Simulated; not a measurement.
# The vacancy V_Br in CsBr (Pm-3m) at charge 0

How does the lattice of CsBr (Pm-3m) respond to V_Br at charge 0, and which states lie at the filling edge? The model is a cell of 54 host atoms with 1 Br taken out.

Calculated with an electronic-structure code; plane-wave PAW DFT, PBEsol and r2SCAN; relaxation and single points of a defect supercell.

### Step 1. The structure

The cell holds 53 atoms: 27 Cs and 26 Br. Cell: a = 12.728 Å, b = 12.728 Å, c = 12.728 Å, α = 90.0°, β = 90.0°, γ = 90.0°. It derives from CsBr (space group Pm-3m). Nearest the centre at fractional (0.500, 0.500, 0.500): Cs52 at 3.67 Å, Cs46 at 3.67 Å, Cs34 at 3.67 Å, Cs50 at 3.67 Å, Cs28 at 3.67 Å, Cs32 at 3.67 Å, Cs44 at 3.67 Å, Cs27 at 3.67 Å.

Structure file:

```xyz
53
Lattice="12.7279 0.0000 0.0000 0.0000 12.7279 0.0000 0.0000 0.0000 12.7279" Properties=species:S:1:pos:R:3 pbc="T T T"
Cs    0.0000    0.0000    0.0000
Br    2.1213    2.1213    2.1213
Cs    0.0000    0.0000    4.2426
Br    2.1213    2.1213    6.3640
Cs    0.0000    0.0000    8.4853
Br    2.1213    2.1213   10.6066
Cs    0.0000    4.2426    0.0000
Br    2.1213    6.3640    2.1213
Cs    0.0000    4.2426    4.2426
Br    2.1213    6.3640    6.3640
Cs    0.0000    4.2426    8.4853
Br    2.1213    6.3640   10.6066
Cs    0.0000    8.4853    0.0000
Br    2.1213   10.6066    2.1213
Cs    0.0000    8.4853    4.2426
Br    2.1213   10.6066    6.3640
Cs    0.0000    8.4853    8.4853
Br    2.1213   10.6066   10.6066
Cs    4.2426    0.0000    0.0000
Br    6.3640    2.1213    2.1213
Cs    4.2426    0.0000    4.2426
Br    6.3640    2.1213    6.3640
Cs    4.2426    0.0000    8.4853
Br    6.3640    2.1213   10.6066
Cs    4.2426    4.2426    0.0000
Br    6.3640    6.3640    2.1213
Cs    4.2426    4.2426    4.2426
Cs    4.2426    4.2426    8.4853
Br    6.3640    6.3640   10.6066
Cs    4.2426    8.4853    0.0000
Br    6.3640   10.6066    2.1213
Cs    4.2426    8.4853    4.2426
Br    6.3640   10.6066    6.3640
Cs    4.2426    8.4853    8.4853
Br    6.3640   10.6066   10.6066
Cs    8.4853    0.0000    0.0000
Br   10.6066    2.1213    2.1213
Cs    8.4853    0.0000    4.2426
Br   10.6066    2.1213    6.3640
Cs    8.4853    0.0000    8.4853
Br   10.6066    2.1213   10.6066
Cs    8.4853    4.2426    0.0000
Br   10.6066    6.3640    2.1213
Cs    8.4853    4.2426    4.2426
Br   10.6066    6.3640    6.3640
Cs    8.4853    4.2426    8.4853
Br   10.6066    6.3640   10.6066
Cs    8.4853    8.4853    0.0000
Br   10.6066   10.6066    2.1213
Cs    8.4853    8.4853    4.2426
Br   10.6066   10.6066    6.3640
Cs    8.4853    8.4853    8.4853
Br   10.6066   10.6066   10.6066
```

The host's dielectric constants go in as inputs: 2.98 for the electrons alone, 12.13 with the ions, from a response run on this crystal (DFPT, PBEsol) at that run's own cell.

The cell's shortest repeat is 12.7 Å.

The run is spin-polarised, with the moment locked to 1 μB.

### Step 2. Geometry, PBEsol

Random displacements of about 0.05 Å break the site symmetry at the start, so that the relaxation can reach a distorted minimum if there is one. Forces are taken at one point at (¼, ¼, ¼). The electron count is odd, so at least one spin is unpaired; this run locks the moment at 1 μB.

q0_M1.relax/input.yaml reads:

```yaml
crystal:
  lattice:
    - [4.24264393, 0.0, 0.0]
    - [0.0, 4.24264393, 0.0]
    - [0.0, 0.0, 4.24264393]
  atoms:
    - { symbol: Cs, position: [0.0, 0.0, 0.0] }
    - { symbol: Br, position: [0.5, 0.5, 0.5] }
  supercell: [3, 3, 3]
  defects: [{ vacancy: 27 }]
basis:
  ecutwfc: 420
  xc_grid: 2
hamiltonian:
  xc: pbesol
  pseudopotentials: { kind: paw, paw: { folder: soft_1 }, xc_functional: pbe }
kpoints:
  mp_grid: { grid: [1, 1, 1], shift: [0.25, 0.25, 0.25] }
magnetization:
  spin_polarized: true
  initial_magnetization: 1
  spin_locking: { lock_magnetization: hard }
scf:
  occupations: { method: fixed }
  max_iter: 60
output:
  forces: true
  charged_corrections: { epsilon: 2.98, static_epsilon: 12.13 }
relax:
  f_tol: 0.02
  max_steps: 80
  random_displacement: { amplitude: 0.05, seed: 9086 }
checkpoint:
  write: "../q0_M1.relax.run"
  compress: false
  write_wavefunctions: true
  write_every: 100000
```

Command:

```console
> dft run input.yaml --threads 4 --pin off --max-ram 15073MiB --backend cpu --events-out ev --progress --plain --runs-dir out
```

Numbers of over 12 decimals in the logs are rounded to 6 here.

The program printed:

```text
[... repeated set-up lines and file paths are left out, and long positions are rounded to six places ...]
Engine: dft, aarch64-unknown-linux-gnu
Pseudopotentials: kind: paw
Pseudopotential: Cs, paw, valence charge 9, recommended cutoff 420 eV (normal), soft_1/Cs.paw
Pseudopotential: Br, paw, valence charge 7, recommended cutoff 420 eV (normal), soft_1/Br.paw
Functional definition: PBEsol
  exchange = pbesol_x
  correlation = pbesol_c
Crystal: 53 atoms, lattice volume = 2061.928 Å³
Basis set: ecut = 420 eV, 40339 PW (Γ), exchange–correlation on 180×180×180 points (8 copies of the dense FFT grid, shifted against one another)
Bands: 266, of which v1, the nominal top of the filled ones, is band 213 counted from 1 (212 counted from 0)
Symmetry: 1 space group operations
k-points: 1
Non-local potential: Cs, projectors of the file, l = 0: 3, l = 1: 2, l = 2: 2, l = 3: 2
Non-local potential: Br, projectors of the file, l = 0: 2, l = 1: 2, l = 2: 2
PAW form: soft (Blöchl's): semilocal exchange-correlation on the pseudo side does not see the compensation charge
PAW frozen core: Cs, regenerated for the run's functional, and the local potential with it (the file was generated under x = pbe(κ = 0.804, μ = 0.219515), c = pbe(β = 0.066725))
PAW frozen core: Br, regenerated for the run's functional, and the local potential with it (the file was generated under x = pbe(κ = 0.804, μ = 0.219515), c = pbe(β = 0.066725))
PAW one-centre angular grid: Cs, 194 points (default); XC on 64 Gauss nodes
PAW one-centre angular grid: Br, 110 points (default); XC on 64 Gauss nodes
Initial density: superposition of atomic densities (chi_scale 0.1, normalization cell, long waves kept (reshape's long-wave potential 0.21 eV rms))
Starting moments: Σ|m| = 1 μB on 53 of 53 sites
Initial wavefunctions: pseudopotential atomic-orbital guess
Functional: x = pbesol(κ = 0.804, μ = 0.123457), c = pbesol(β = 0.046)
SCF iter   1: F=—  HF=-222074.914141 eV  |F-HF|=—  |Δ(HF+E_count)|=         —  Δρ=1.48e-2 (↑1.48e-2 ↓1.46e-2)  dr2=3.89e1  dr2_m=2.35e-2  M=1.000 μB ∫|m|=1.026 μB  β_m=0.30  ethr=3.10e-3  ⟨swp⟩=12.5  Hψ=1904  notcnv=0  defer=101
preconditioner: auto → Resta (q_TF=auto, 2.097 Å⁻¹)  ε∞=3.1  [insulator: Δε(μ)=1.513 eV  Ē_g=10.902 eV  n_scr=340 (ndim 8)  ℏωp=15.8 eV  f_vac=0.001  ε∞_Penn≈3.1]
spin=Collinear: Resta preconditioning applied to the charge; magnetization (m = ρ↑ − ρ↓) channel mixes plain (no charge-response kernel on spin).
SCF iter   2: F=—  HF=-222065.778077 eV  |F-HF|=—  |Δ(HF+E_count)|=    9.14e0  Δρ=8.57e-3 (↑8.57e-3 ↓8.48e-3)  dr2=1.36e1  dr2_m=1.30e-2  M=1.000 μB ∫|m|=1.055 μB  β_m=0.51  ethr=3.10e-3  ⟨swp⟩=5.0  Hψ=757  notcnv=0  defer=100
SCF iter   3: F=—  HF=-222060.873483 eV  |F-HF|=—  |Δ(HF+E_count)|=    4.90e0  Δρ=1.85e-3 (↑1.79e-3 ↓1.85e-3)  dr2=4.33e-1  dr2_m=6.57e-4  M=1.000 μB ∫|m|=1.028 μB  β_m=0.75  ethr=3.10e-3  ⟨swp⟩=7.5  Hψ=989  notcnv=0  defer=100
SCF iter   4: F=—  HF=-222060.789252 eV  |F-HF|=—  |Δ(HF+E_count)|=   8.42e-2  Δρ=3.74e-4 (↑3.73e-4 ↓3.74e-4)  dr2=2.08e-2  dr2_m=1.33e-5  M=1.000 μB ∫|m|=1.023 μB  β_m=0.78  ethr=1.02e-4  ⟨swp⟩=7.0  Hψ=907  notcnv=0  defer=103
SCF iter   5: F=—  HF=-222060.800301 eV  |F-HF|=—  |Δ(HF+E_count)|=   1.10e-2  Δρ=1.22e-4 (↑1.21e-4 ↓1.22e-4)  dr2=1.67e-3  dr2_m=5.42e-6  M=1.000 μB ∫|m|=1.020 μB  β_m=0.89  ethr=4.89e-6  ⟨swp⟩=6.0  Hψ=779  notcnv=0  defer=103
SCF iter   6: F=—  HF=-222060.802410 eV  |F-HF|=—  |Δ(HF+E_count)|=   2.11e-3  Δρ=2.53e-5 (↑2.53e-5 ↓2.51e-5)  dr2=8.90e-5  dr2_m=1.23e-7  M=1.000 μB ∫|m|=1.019 μB  β_m=0.92  ethr=3.94e-7  ⟨swp⟩=4.0  Hψ=912  notcnv=0  defer=103
SCF iter   7: F=-222060.802314 eV  HF=-222060.802314 eV  |F-HF|=4.50e-7  |Δ(HF+E_count)|=   9.60e-5  Δρ=4.98e-6 (↑4.95e-6 ↓4.98e-6)  dr2=2.88e-6  dr2_m=1.13e-8  M=1.000 μB ∫|m|=1.019 μB  ethr=2.35e-9  ⟨swp⟩=5.5  Hψ=1629  notcnv=0
SCF 1 converged in 7 iterations: F = -222060.802314 eV  dr2 = 2.88e-6
  greatest PAW one-centre occupation: 0.927 electrons in one spin orbital (limit 2), on the Cs atom at site 27 (counted from 0), in its partial waves of l = 0
relax step   1: F+E_penalty+E_count = -222060.80231400 eV  Δ(F+E_penalty+E_count) = +0.000e0 eV  max|allowed force component| = 1.078e-1 eV/Å  Δτ_max = 0.0000 Å  (7 SCF iters, dr2 threshold 1.00e-5 eV, accepted)
[... the SCF cycles and remarks between the steps are left out from here to the last step ...]
relax step   2: F+E_penalty+E_count = -222060.86708096 eV  Δ(F+E_penalty+E_count) = -6.477e-2 eV  max|allowed force component| = 5.199e-2 eV/Å  Δτ_max = 0.0384 Å  (6 SCF iters, dr2 threshold 7.26e-7 eV, accepted)
SCF iter   1: F=—  HF=-222060.901699 eV  |F-HF|=—  |Δ(HF+E_count)|=         —  Δρ=4.04e-4 (↑4.04e-4 ↓3.99e-4)  dr2=2.83e-2  dr2_m=1.07e-5  M=1.000 μB ∫|m|=1.020 μB  β_m=0.30  ethr=1.24e-4  ⟨swp⟩=5.5  Hψ=1214  notcnv=0  defer=101
SCF iter   2: F=—  HF=-222060.896622 eV  |F-HF|=—  |Δ(HF+E_count)|=   5.08e-3  Δρ=2.66e-4 (↑2.64e-4 ↓2.66e-4)  dr2=1.22e-2  dr2_m=4.39e-6  M=1.000 μB ∫|m|=1.019 μB  β_m=0.58  ethr=6.65e-6  ⟨swp⟩=2.0  Hψ=574  notcnv=0  defer=101
SCF iter   3: F=—  HF=-222060.893105 eV  |F-HF|=—  |Δ(HF+E_count)|=   3.52e-3  Δρ=4.07e-5 (↑4.07e-5 ↓4.05e-5)  dr2=1.92e-4  dr2_m=3.71e-7  M=1.000 μB ∫|m|=1.019 μB  β_m=0.79  ethr=2.87e-6  ⟨swp⟩=2.5  Hψ=763  notcnv=0  defer=101
SCF iter   4: F=—  HF=-222060.893120 eV  |F-HF|=—  |Δ(HF+E_count)|=   1.49e-5  Δρ=9.96e-6 (↑9.03e-6 ↓9.96e-6)  dr2=2.36e-5  dr2_m=5.82e-8  M=1.000 μB ∫|m|=1.019 μB  β_m=0.81  ethr=4.51e-8  ⟨swp⟩=2.5  Hψ=806  notcnv=0  defer=101
SCF iter   5: F=—  HF=-222060.892627 eV  |F-HF|=—  |Δ(HF+E_count)|=   4.93e-4  Δρ=2.95e-6 (↑2.90e-6 ↓2.95e-6)  dr2=8.51e-7  dr2_m=1.48e-8  M=1.000 μB ∫|m|=1.019 μB  β_m=0.90  ethr=5.55e-9  ⟨swp⟩=2.0  Hψ=757  notcnv=0  defer=98
iter 6 did not close the SCF: its close was put off for a magnetic moment that had not settled (scf_convergence_deferred on its scf_iter line)
SCF iter   6: F=-222060.892627 eV  HF=-222060.892627 eV  |F-HF|=2.44e-8  |Δ(HF+E_count)|=   7.22e-7  Δρ=6.30e-7 (↑6.30e-7 ↓5.60e-7)  dr2=3.62e-8  dr2_m=4.99e-10  M=1.000 μB ∫|m|=1.019 μB  β_m=0.95  ethr=2.35e-11  ⟨swp⟩=5.5  Hψ=1740  notcnv=0
SCF iter   7: F=-222060.892627 eV  HF=-222060.892627 eV  |F-HF|=1.46e-10  |Δ(HF+E_count)|=   3.52e-8  Δρ=1.20e-7 (↑1.19e-7 ↓1.20e-7)  dr2=2.18e-9  dr2_m=5.45e-12  M=1.000 μB ∫|m|=1.019 μB  ethr=8.51e-12  ⟨swp⟩=1.0  Hψ=1297  notcnv=0
SCF 3 converged in 7 iterations: F = -222060.892627 eV  dr2 = 2.18e-9
relax step   3: F+E_penalty+E_count = -222060.89262727 eV  Δ(F+E_penalty+E_count) = -2.555e-2 eV  max|allowed force component| = 3.944e-3 eV/Å  Δτ_max = 0.0363 Å  (7 SCF iters, accepted)
NSCF: frozen V_eff on 1 k-points
the search or the solves at the SCF's close seem to have found levels that the self-consistency loop had missed (the run counts 1). By its estimate they hold under 1e-12 electrons; where the run keeps them, the occupations were computed again with them
SCF converged after 7 iterations
Stability checked in part: among states of this total moment the steps that led to this state did not find it unstable. No probe was made; neither looks for a lower state of another moment (fixed_total_moment; see scf.lower_state_search)
Magnetization: 1.0000 μB (213.0000 up, 212.0000 down)
Absolute magnetization: 1.0181 μB (∫|ρ↑−ρ↓|, with the PAW one-centre terms)
Spin contamination: 0.0006 ħ² per cell (⟨S²⟩ above its minimum at these occupations)
Per-site moments (μB) at R_I (Å): [(0.00130439, 1.512252), (0.00176847, 1.509863), (0.000254965, 1.513721), [... 50 left out ...]
Free energy (F): -222060.892627 eV
Harris-Foulkes:  -222060.892627 eV  (|F-HF|=1.46e-10)
Internal energy: -222060.892627 eV  (E = F + TS)
E sigma→0 (E₀):  -222060.892627 eV
Fermi energy:    7.071288 (↑ 7.071288, ↓ 3.070890) eV
--- Per-component energies (eV) ---
  E_band       = -1498.974604
  E_kinetic    = 7343.932518
  E_local      = -10440.348245  (includes V_loc(G=0)·N_el)
  E_nonlocal   = 1991.285688
  E_hartree    = 3277.358830
  E_xc         = -9905.040287
  E_vxc        = -6586.160324  (∫ρ·V_xc dr)
  E_paw        = -193377.120895  (= ΣΔE_a)
  E_vpaw       = -362.401507  (= ΣTr[D̂ρ^β])
  E_aug_tail   = -0.000128  (compensation charges beyond the density's cutoff)
  E_ewald      = -20957.251580
  E_core_change = 6.291471  (= ΣΔE_core)
  E_smearing   = -0.000000  (= −TS)
  E_closure    = -0.000000  (closes the sum)
  Σ components = -222060.892627   (vs F -222060.892627, Δ=0.00e0)
--- Forces (eV/Å), atoms counted from 1 ---
  atom   1  Cs    -0.00034653    -0.00252905    -0.00230019
  atom   2  Br    -0.00239781    -0.00010125     0.00078277
  [... 19 atoms left out ...]
  atom  22  Br    -0.00114792     0.00039936     0.00336579
  [... 4 atoms left out ...]
  atom  27  Cs    -0.00106238    -0.00310940    -0.00094067
  atom  28  Cs     0.00286895     0.00083188     0.00144926
  [... 3 atoms left out ...]
  atom  32  Cs     0.00067275    -0.00226036     0.00269931
  [... 1 atom left out ...]
  atom  34  Cs     0.00185743     0.00301824    -0.00119795
  [... 9 atoms left out ...]
  atom  44  Cs     0.00169619     0.00150214     0.00011234
  atom  45  Br    -0.00106799     0.00174578    -0.00187283
  atom  46  Cs     0.00111162    -0.00167736    -0.00350595
  [... 3 atoms left out ...]
  atom  50  Cs     0.00394448    -0.00160076    -0.00140758
  [... 1 atom left out ...]
  atom  52  Cs     0.00300970     0.00293388     0.00095029
  [... 1 atom left out ...]
  max |Σ_I F_I| component: 7.48e-6 eV/Å
--- Band table (eV) ---
  k-point 0 ↑: bands = ["-16.5422", "-16.5171", "-16.5165", "-16.5141", [... 258 left out ...] "9.9832", "10.0093", "10.0100", "10.0243"]
  k-point 0 ↓: bands = ["-16.5389", "-16.5145", "-16.5139", "-16.5097", [... 258 left out ...] "9.9929", "10.0185", "10.0192", "10.0412"]
--- Relaxed structure (3 steps of the walk, 3 accepted, 0 SCFs on fresh bases) ---
  F+E_penalty+E_count = -222060.89262727 eV   max|allowed force component| = 3.944e-3 eV/Å
  atoms:
    - { symbol: Cs, position: [0.000848, 9.49724268796676e-5, 0.000181] }
    - { symbol: Br, position: [0.167377, 0.166390, 0.166245] }
    [... 19 atoms left out ...]
    - { symbol: Br, position: [0.500873, 0.167448, 0.499819] }
    [... 4 atoms left out ...]
    - { symbol: Cs, position: [0.333235, 0.332542, 0.332335] }
    - { symbol: Cs, position: [0.333030, 0.332129, 0.667417] }
    [... 3 atoms left out ...]
    - { symbol: Cs, position: [0.333021, 0.667781, 0.332288] }
    [... 1 atom left out ...]
    - { symbol: Cs, position: [0.333015, 0.667098, 0.667575] }
    [... 9 atoms left out ...]
    - { symbol: Cs, position: [0.668381, 0.332259, 0.332704] }
    - { symbol: Br, position: [0.833146, 0.499687, 0.500206] }
    - { symbol: Cs, position: [0.668171, 0.332346, 0.667979] }
    [... 3 atoms left out ...]
    - { symbol: Cs, position: [0.668004, 0.667461, 0.332639] }
    [... 1 atom left out ...]
    - { symbol: Cs, position: [0.668180, 0.667372, 0.667730] }
    [... 1 atom left out ...]
```

Run time: 2.5 min. Hardware: 4 threads of Arm Neoverse V2, shared host; peak memory 5.3 GiB.

Step by step:

```
step  energy less that of the first step (eV)  largest force component (eV/Å)
   1                                   0.0000                          0.1078
   2                                  -0.0648                          0.0520
   3                                  -0.0903                          0.0039
```

The atoms that moved most (Å, from the sites as typed, ahead of the random displacement, the mean shift of all atoms taken out):

```
atom      dx      dy      dz  length
Cs32  -0.013   0.015  -0.013   0.024
Cs46   0.010  -0.011   0.017   0.022
Cs28  -0.013  -0.014   0.009   0.022
Cs44   0.012  -0.013  -0.008   0.019
Cs52   0.010   0.010   0.013   0.019
Cs27  -0.011  -0.009  -0.013   0.019
Cs34  -0.014   0.007   0.011   0.019
Cs50   0.008   0.011  -0.009   0.016
```

The largest force component ends at 0.0039 eV/Å, within the tolerance of 0.02 eV/Å. The energy fell by 0.09 eV, counted from the randomly displaced start.

The atoms nearest to the centre after the run:

```
atom  distance (Å)
Cs34         3.686
Cs27         3.688
Cs28         3.691
Cs32         3.692
Cs50         3.695
Cs52         3.698
Cs44         3.699
Cs46         3.702
```

[end of part 1 of 2]

[Logs are printed without paths, hosts, clocks, repeated set-up lines and the standing remarks that a program may print on its own settings, such as how far it seeks lower states.]

[Hosts, paths, dates, database ids (printed as entryN), source tags and the programs' standing remarks are cut or masked in the printed files.]

[A defect's name tells the site on which it was built; relaxed atoms can leave that site.]

[For some hosts the program warned that the k-mesh of the response run may be too coarse for force constants and the static dielectric constant; such warnings are not shown here.]
